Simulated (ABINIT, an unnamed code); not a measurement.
# KH2N (P2_1/m): one start, several treatments of the self-energy

How much does the gap of KH2N (P2_1/m) depend on the approximation to the self-energy?

Calculated with ABINIT 10.8.3; LDA and many-body steps on it, plane waves.

**1. The starting structure**

Symmetry: P2_1/m, No. 11, monoclinic system. Conventional cell: a = 4.586 Å, b = 3.904 Å, c = 6.223 Å, α = 90.00°, β = 95.80°, γ = 90.00°. Nearest to K lie 6 H at 2.75 to 2.80 Å and 6 N at 2.99 to 3.26 Å. Nearest to H lie 1 N at 1.04 Å and 3 H at 1.64 to 2.34 Å and 3 K at 2.75 to 2.80 Å. Nearest to N lie 6 H at 1.04 to 3.15 Å and 6 K at 2.99 to 3.26 Å. Farther neighbours and most contacts between anions are not listed.

The cell and positions come from the Crystallography Open Database and are kept as given unless a step says otherwise.

**2. Empty states on the mesh, 4×4×2 mesh, 293 bands**

This step: ABINIT 10.8.3; DFT, LDA, plane waves, norm-conserving pseudopotentials.

The sums over transitions need many empty states on a uniform mesh; this step solves for them.

run.abi reads:

```
acell 3*1.0 Angstrom
rprim 
  4.586000000000 -0.000000000000 -0.000000000000
  -0.000000000000 3.904000000000 0.000000000000
  -0.628873337400 0.000000000000 6.191142651000
ntypat 3
znucl 19 1 7
natom 8
typat 1 1 2 2 2 2 3 3
xred 
  0.228000000000 0.250000000000 0.295000000000
  0.772000000000 0.750000000000 0.705000000000
  0.290000000000 0.040000000000 0.880000000000
  0.710000000000 0.540000000000 0.120000000000
  0.710000000000 0.960000000000 0.120000000000
  0.290000000000 0.460000000000 0.880000000000
  0.289000000000 0.250000000000 0.778000000000
  0.711000000000 0.750000000000 0.222000000000
pp_dirpath "pseudos"
pseudos "K.upf, H.upf, N.upf"
ecut 36
ngkpt 4 4 2
nshiftk 1
shiftk 0 0 0
kptopt 1
chksymbreak 0
iscf -2
irdden 1
istwfk *1
nband 293
nbdbuf 26
tolwfr 1e-09
nstep 60
prtvol 0
indata_prefix "in"
outdata_prefix "out"
tmpdata_prefix "tmp"
```

On the command line:

```console
$ OMP_NUM_THREADS=1 mpirun -n 4 abinit run.abi > log
```

Numbers of over 12 decimals in the logs are rounded to 6 here.

Log:

```text
.Version 10.8.3 of ABINIT. v10.8.2 released Aug 2026.

 Symmetries : space group P2_1/m (# 11); Bravais mP (primitive monocl.)
[... echo of the input left out ...]
== DATASET  1 ==================================================================
-   mpi_nproc: 4, omp_nthreads: 1 (-1 if OMP is not activated)

--- !DatasetInfo
iteration_state: {dtset: 1, }
dimensions: {natom: 8, nkpt: 18, mband: 293, nsppol: 1, nspinor: 1, nspden: 1, mpw: 7764, }
cutoff_energies: {ecut:  36.0, pawecutdg:  -1.0, }
[...]
3.57769    3.58257    3.59403    3.59477    3.60080    3.62997    3.63683    3.63934
   3.64525    3.64867    3.65065    3.65897    3.66591    3.66799    3.67405    3.68906
   3.71061    3.71310    3.71586    3.72677    3.73516
 prteigrs : prtvol=0 or 1, do not print more k-points.

== END DATASET(S) ==============================================================
================================================================================

 -outvars: echo values of variables after computation  --------
            nband         293
             nkpt          18
          spgroup          11
 [... the other variables as echoed above ...]

 Calculation completed.
```

Elapsed: 8.4 min, on 4 MPI ranks of Arm Neoverse V2, shared host; peak memory 0.92 GiB.

This step gave:

```
gap                                                           : 1.719 eV
k of the valence top                                          : 0, 0, 0
k of the conduction bottom                                    : 0, 0, 0
least direct gap                                              : 1.719 eV
k points computed                                             : 18
lowest point of the top converged band, above the valence top : 92.5163 eV
```

On this mesh the gap is 1.719 eV.

The density comes from a self-consistent run that is not shown.

**3. Screening, 4×4×2 mesh, 118 bands, screening to 141.5 eV**

The RPA dielectric matrix is built and inverted for each q.

This step: RPA screening on LDA, plane waves, norm-conserving pseudopotentials.

Changes to run.abi since step 2:

```diff
@@ -26,10 +26,11 @@
 chksymbreak 0
-iscf -2
-irdden 1
 istwfk *1
-nband 293
-nbdbuf 26
-tolwfr 1e-09
-nstep 60
-prtvol 0
+occopt 1
+irdwfk 1
+optdriver 3
+nband 118
+ecuteps 5.2
+inclvkb 2
+awtr 1
+symchi 1
 indata_prefix "in"
```

Log:

```text
.Version 10.8.3 of ABINIT. v10.8.2 released Aug 2026.

 Symmetries : space group P2_1/m (# 11); Bravais mP (primitive monocl.)
[... echo of the input left out ...]
== DATASET  1 ==================================================================
-   mpi_nproc: 4, omp_nthreads: 1 (-1 if OMP is not activated)

--- !DatasetInfo
iteration_state: {dtset: 1, }
dimensions: {natom: 8, nkpt: 18, mband: 118, nsppol: 1, nspinor: 1, nspden: 1, mpw: 7764, }
cutoff_energies: {ecut:  36.0, pawecutdg:  -1.0, }
electrons: {nelect:   3.20000000E+01, charge:   0.00000000E+00, occopt:   1.00000000E+00, tsmear:   1.00000000E-02, }

 SCREENING: Calculation of the susceptibility and dielectric matrices

 Based on a program developped by R.W. Godby, V. Olevano, G. Onida, and L. Reining.
 Incorporated in ABINIT by V. Olevano, G.-M. Rignanese, and M. Torrent.
.Using double precision arithmetic ; gwpc =  8

[... cell and pseudopotentials left out ...]
--------------------------------------------------------------------------------

 ==== K-mesh for the wavefunctions ====
 Number of points in the irreducible wedge :    18
[... list of points left out ...]
 Together with  4 symmetry operations and time-reversal symmetry
 yields    32 points in the full Brillouin Zone.

 ==== Q-mesh for the screening function ====
 Number of points in the irreducible wedge :    18
[... list of points left out ...]
 Together with  4 symmetry operations and time-reversal symmetry
 yields    32 points in the full Brillouin Zone.

 setmesh: FFT mesh size selected  =    36x   30x   45
          total number of points  =        48600

 vcoul_init : cutoff-mode = AUXILIARY_FUNCTION
 q-points for optical limit:   1
     1)      0.000010    0.000020    0.000030

- screening: taking advantage of time-reversal symmetry
- Maximum band index for partially occupied states nbvw = 16
- Remaining bands to be divided among processors   nbcw = 102
- Number of bands treated by each node ~25

 Number of electrons calculated from density =   32.0000; Expected =   32.0000
 average of density, n =  0.042780
 r_s =    1.7737
 omega_plasma =   19.9515 [eV]

 calculating chi0 at frequencies [eV] :
  1    0.000000E+00    0.000000E+00
  2    0.000000E+00    1.995147E+01

--------------------------------------------------------------------------------
  q-point number  1        q = ( 0.000000, 0.000000, 0.000000) [r.l.u.]
--------------------------------------------------------------------------------
[... chi0 elements left out ...]
 For q-point:  0.000010 0.000020 0.000030
  dielectric constant =   2.6101
  dielectric constant without local fields =   3.0019

  Average fulfillment of the sum rule on Im[epsilon] for q-point    1 :     62.11  [%]
[... wings left out ...]
  q-point number  2        q = ( 0.250000, 0.000000, 0.000000) [r.l.u.]
--------------------------------------------------------------------------------
[... chi0 elements left out ...]
  Average fulfillment of the sum rule on Im[epsilon] for q-point    2 :     72.00  [%]

 [... 16 further q-points ...]
```

It took 3.8 min on 4 MPI ranks; peak memory 3 GiB.

This step gave:

- ε∞ with local fields, on this mesh, along the program's q direction: 2.610
- the same without local fields: 3.002
- plasma frequency: 19.95 eV
- plane waves in the screening matrix: 425

Local fields lower ε∞ by 13 %. On a Γ-centred mesh this coarse the value itself is usually too large, while a short band sum pulls it down.

**4. G0W0, Godby-Needs plasmon pole**

The self-energy is evaluated for the states that the input lists, and the levels follow from it, in one-shot runs by the linearised quasiparticle equation.

This step: G0W0 on LDA, plane waves, norm-conserving pseudopotentials.

Changes to run.abi since step 3:

```diff
@@ -29,8 +29,15 @@
 irdwfk 1
-optdriver 3
+optdriver 4
 nband 118
+gwcalctyp 0
+ecutsigx 36
+symsigma 1
+nkptgw 1
+kptgw 
+  0.0000000000 0.0000000000 0.0000000000
+bdgw 
+  15 18
 ecuteps 5.2
-inclvkb 2
-awtr 1
-symchi 1
+irdscr 1
+ppmodel 1
 indata_prefix "in"
```

Log:

```text
.Version 10.8.3 of ABINIT. v10.8.2 released Aug 2026.

 Symmetries : space group P2_1/m (# 11); Bravais mP (primitive monocl.)
[... echo of the input left out ...]
== DATASET  1 ==================================================================
-   mpi_nproc: 4, omp_nthreads: 1 (-1 if OMP is not activated)

--- !DatasetInfo
iteration_state: {dtset: 1, }
dimensions: {natom: 8, nkpt: 18, mband: 118, nsppol: 1, nspinor: 1, nspden: 1, mpw: 7764, }
cutoff_energies: {ecut:  36.0, pawecutdg:  -1.0, }
electrons: {nelect:   3.20000000E+01, charge:   0.00000000E+00, occopt:   1.00000000E+00, tsmear:   1.00000000E-02, }

 SIGMA: Calculation of the GW corrections

 Based on a program developped by R.W. Godby, V. Olevano, G. Onida, and L. Reining.
 Incorporated in ABINIT by V. Olevano, G.-M. Rignanese, and M. Torrent.
.Using double precision arithmetic ; gwpc =  8

[... cell and pseudopotentials left out ...]
--------------------------------------------------------------------------------

 ==== K-mesh for the wavefunctions ====
 Number of points in the irreducible wedge :    18
[... list of points left out ...]
 Together with  4 symmetry operations and time-reversal symmetry
 yields    32 points in the full Brillouin Zone.

 ==== Q-mesh for screening function ====
 Number of points in the irreducible wedge :    18
[... list of points left out ...]
 Together with  4 symmetry operations and time-reversal symmetry
 yields    32 points in the full Brillouin Zone.

 vcoul_init : cutoff-mode = AUXILIARY_FUNCTION
 q-points for optical limit:   1
     1)      0.000010    0.000020    0.000030
 setmesh: FFT mesh size selected  =    48x   40x   64
          total number of points  =       122880

 Number of electrons calculated from density =   32.0000; Expected =   32.0000
 average of density, n =  0.042780
 r_s =    1.7737
 omega_plasma =   19.9515 [eV]

 === KS Band Gaps ===
  >>>> For spin  1
   Minimum direct gap =   1.7196 [eV], located at k-point      :   0.0000  0.0000  0.0000
   Fundamental gap    =   1.7196 [eV], Top of valence bands at :   0.0000  0.0000  0.0000
                                       Bottom of conduction at :   0.0000  0.0000  0.0000
 SIGMA fundamental parameters:
 PLASMON POLE MODEL  1
 number of plane-waves for SigmaX                 7699
 number of plane-waves for SigmaC and W            425
 number of plane-waves for wavefunctions          7699
 number of bands                                   118
 number of independent spin polarizations            1
 number of spinorial components                      1
 number of k-points in IBZ                          18
 number of q-points in IBZ                          18
 number of symmetry operations                       4
 number of k-points in BZ                           32
 number of q-points in BZ                           32
 number of frequencies for dSigma/dE                 9
 frequency step for dSigma/dE [eV]                0.25
 number of omega for Sigma on real axis              0
 max omega for Sigma on real axis  [eV]           0.00
 zcut for avoiding poles [eV]                     0.10

 EPSILON^-1 parameters (SCR file):
 dimension of the eps^-1 matrix on file            425
 dimension of the eps^-1 matrix used               425
 number of plane-waves for wavefunctions          7699
 number of bands                                   118
 number of q-points in IBZ                          18
 number of frequencies                               2
 number of real frequencies                          1
 number of imag frequencies                          1

 matrix elements of self-energy operator (all in [eV])

 Perturbative Calculation

--- !SelfEnergy_ee
iteration_state: {dtset: 1, }
kpoint     : [   0.000,    0.000,    0.000, ]
spin       : 1
KS_gap     :    1.720
QP_gap     :    3.787
Delta_QP_KS:    2.067
data: !SigmaeeData |
     Band     E0 <VxcDFT>   SigX SigC(E0)      Z dSigC/dE  Sig(E)    E-E0       E
       15   1.014 -14.797 -19.091   3.080   0.771  -0.298 -15.732  -0.935   0.079
       16   1.453 -15.443 -19.524   3.052   0.772  -0.295 -16.237  -0.794   0.659
       17   3.172  -8.924  -4.621  -2.801   0.848  -0.180  -7.651   1.273   4.445
       18   5.166  -8.627  -3.773  -2.983   0.852  -0.174  -7.033   1.594   6.759

== END DATASET(S) ==============================================================
================================================================================

 -outvars: echo values of variables after computation  --------
           etotal      0.0000000000E+00
            nband         118
             nkpt          18
          spgroup          11
 [... the other variables as echoed above ...]

 Calculation completed.
```

The job ended after 19 s (4 MPI ranks; peak memory 2.9 GiB).

Numbers from this step:

```
G0W0 gap on the points computed              : 3.786 eV
starting gap on the mesh                     : 1.719 eV
k of the valence top                         : 0, 0, 0
k of the conduction bottom                   : 0, 0, 0
Z at the valence top                         : 0.772
Z at the conduction bottom                   : 0.848
least direct G0W0 gap on the computed points : 3.786 eV
```

The gap on the mesh goes from 1.72 eV to 3.79 eV, a correction of +2.07 eV.

**5. G0W0, Hybertsen-Louie plasmon pole**

Changes to run.abi since step 4:

```diff
@@ -41,3 +41,3 @@
 irdscr 1
-ppmodel 1
+ppmodel 2
 indata_prefix "in"
```

Log:

```text
.Version 10.8.3 of ABINIT. v10.8.2 released Aug 2026.

 Symmetries : space group P2_1/m (# 11); Bravais mP (primitive monocl.)
[... echo of the input left out ...]
== DATASET  1 ==================================================================
-   mpi_nproc: 4, omp_nthreads: 1 (-1 if OMP is not activated)

--- !DatasetInfo
iteration_state: {dtset: 1, }
dimensions: {natom: 8, nkpt: 18, mband: 118, nsppol: 1, nspinor: 1, nspden: 1, mpw: 7764, }
cutoff_energies: {ecut:  36.0, pawecutdg:  -1.0, }
electrons: {nelect:   3.20000000E+01, charge:   0.00000000E+00, occopt:   1.00000000E+00, tsmear:   1.00000000E-02, }

 SIGMA: Calculation of the GW corrections

 Based on a program developped by R.W. Godby, V. Olevano, G. Onida, and L. Reining.
 Incorporated in ABINIT by V. Olevano, G.-M. Rignanese, and M. Torrent.
.Using double precision arithmetic ; gwpc =  8

[... cell and pseudopotentials left out ...]
--------------------------------------------------------------------------------

 ==== K-mesh for the wavefunctions ====
 Number of points in the irreducible wedge :    18
[... list of points left out ...]
 Together with  4 symmetry operations and time-reversal symmetry
 yields    32 points in the full Brillouin Zone.

 ==== Q-mesh for screening function ====
 Number of points in the irreducible wedge :    18
[... list of points left out ...]
 Together with  4 symmetry operations and time-reversal symmetry
 yields    32 points in the full Brillouin Zone.

 vcoul_init : cutoff-mode = AUXILIARY_FUNCTION
 q-points for optical limit:   1
     1)      0.000010    0.000020    0.000030
 setmesh: FFT mesh size selected  =    48x   40x   64
          total number of points  =       122880

 Number of electrons calculated from density =   32.0000; Expected =   32.0000
[...]
number of k-points in IBZ                          18
 number of q-points in IBZ                          18
 number of symmetry operations                       4
 number of k-points in BZ                           32
 number of q-points in BZ                           32
 number of frequencies for dSigma/dE                 9
 frequency step for dSigma/dE [eV]                0.25
 number of omega for Sigma on real axis              0
 max omega for Sigma on real axis  [eV]           0.00
 zcut for avoiding poles [eV]                     0.10

 EPSILON^-1 parameters (SCR file):
 dimension of the eps^-1 matrix on file            425
 dimension of the eps^-1 matrix used               425
 number of plane-waves for wavefunctions          7699
 number of bands                                   118
 number of q-points in IBZ                          18
 number of frequencies                               2
 number of real frequencies                          1
 number of imag frequencies                          1

 matrix elements of self-energy operator (all in [eV])

 Perturbative Calculation

--- !SelfEnergy_ee
iteration_state: {dtset: 1, }
kpoint     : [   0.000,    0.000,    0.000, ]
spin       : 1
KS_gap     :    1.720
QP_gap     :    4.108
Delta_QP_KS:    2.389
data: !SigmaeeData |
     Band     E0 <VxcDFT>   SigX SigC(E0)      Z dSigC/dE  Sig(E)    E-E0       E
       15   1.014 -14.797 -19.091   2.641   0.845  -0.184 -16.194  -1.397  -0.382
       16   1.453 -15.443 -19.524   2.607   0.845  -0.184 -16.688  -1.246   0.207
       17   3.172  -8.924  -4.621  -3.012   0.885  -0.129  -7.781   1.143   4.315
       18   5.166  -8.627  -3.773  -3.164   0.888  -0.126  -7.126   1.500   6.666

== END DATASET(S) ==============================================================
================================================================================

 -outvars: echo values of variables after computation  --------
           etotal      0.0000000000E+00
            nband         118
             nkpt          18
          spgroup          11
 [... the other variables as echoed above ...]

 Calculation completed.
```

Elapsed: 18 s, on 4 MPI ranks; peak memory 2.8 GiB.

Numbers from this step:

| Property | Result |
| --- | --- |
| G0W0 gap on the points computed | 4.108 eV |
| starting gap on the mesh | 1.719 eV |
| k of the valence top | 0, 0, 0 |
| k of the conduction bottom | 0, 0, 0 |
| Z at the valence top | 0.845 |
| Z at the conduction bottom | 0.885 |
| least direct G0W0 gap on the computed points | 4.108 eV |

Against G0W0 in ABINIT (4×4×2 mesh, 118 bands, screening to 141.5 eV, Godby-Needs plasmon pole), the gap moves by +0.322 eV.

**6. G0W0, von der Linden-Horsch plasmon pole**

Changes to run.abi since step 5:

```diff
@@ -41,3 +41,3 @@
 irdscr 1
-ppmodel 2
+ppmodel 3
 indata_prefix "in"
```

Log:

```text
.Version 10.8.3 of ABINIT. v10.8.2 released Aug 2026.

 Symmetries : space group P2_1/m (# 11); Bravais mP (primitive monocl.)
[... echo of the input left out ...]
== DATASET  1 ==================================================================
-   mpi_nproc: 4, omp_nthreads: 1 (-1 if OMP is not activated)

--- !DatasetInfo
iteration_state: {dtset: 1, }
dimensions: {natom: 8, nkpt: 18, mband: 118, nsppol: 1, nspinor: 1, nspden: 1, mpw: 7764, }
cutoff_energies: {ecut:  36.0, pawecutdg:  -1.0, }
[...]
16   1.453 -15.443 -19.524   2.801   0.865  -0.156 -16.549  -1.107   0.346
       17   3.172  -8.924  -4.621  -3.113   0.911  -0.098  -7.840   1.084   4.256
       18   5.166  -8.627  -3.773  -3.274   0.916  -0.091  -7.180   1.447   6.613

== END DATASET(S) ==============================================================
================================================================================

 -outvars: echo values of variables after computation  --------
           etotal      0.0000000000E+00
            nband         118
             nkpt          18
          spgroup          11
 [... the other variables as echoed above ...]

 Calculation completed.
```

It took 15 s on 4 MPI ranks; peak memory 2.6 GiB; 61 s of CPU time.

Numbers from this step:

| Item | Value |
| --- | --- |
| G0W0 gap on the points computed | 3.91 eV |
| starting gap on the mesh | 1.719 eV |
| k of the valence top | 0, 0, 0 |
| k of the conduction bottom | 0, 0, 0 |
| least direct G0W0 gap on the computed points | 3.91 eV |

Against G0W0 in ABINIT (4×4×2 mesh, 118 bands, screening to 141.5 eV, Godby-Needs plasmon pole), the gap moves by +0.124 eV.

(Part 1 of 2 ends here.)

[Paths, hosts, dates, memory and timing lines, banners, echoed tables and standing remarks are left out of the program output.]

[Logs are printed without paths, hosts, clocks, repeated set-up lines and the standing remarks that a program may print on its own settings, such as how far it seeks lower states.]

[Runs of the session that timed out or met a known fault of the program may be left out.]

[Hosts, paths, dates, database ids (printed as entryN), source tags and the programs' standing remarks are cut or masked in the printed files.]

[G0W0 gaps are taken among the corrected bands and points alone; a level outside them can change the order at an edge.]

[Where the unnamed code stands beside ABINIT at settings called matched, ABINIT's density can come from a denser mesh and the files from another edition; pairs whose starting gaps differed by over 0.03 eV were left out, so agreement reads better than it is.]
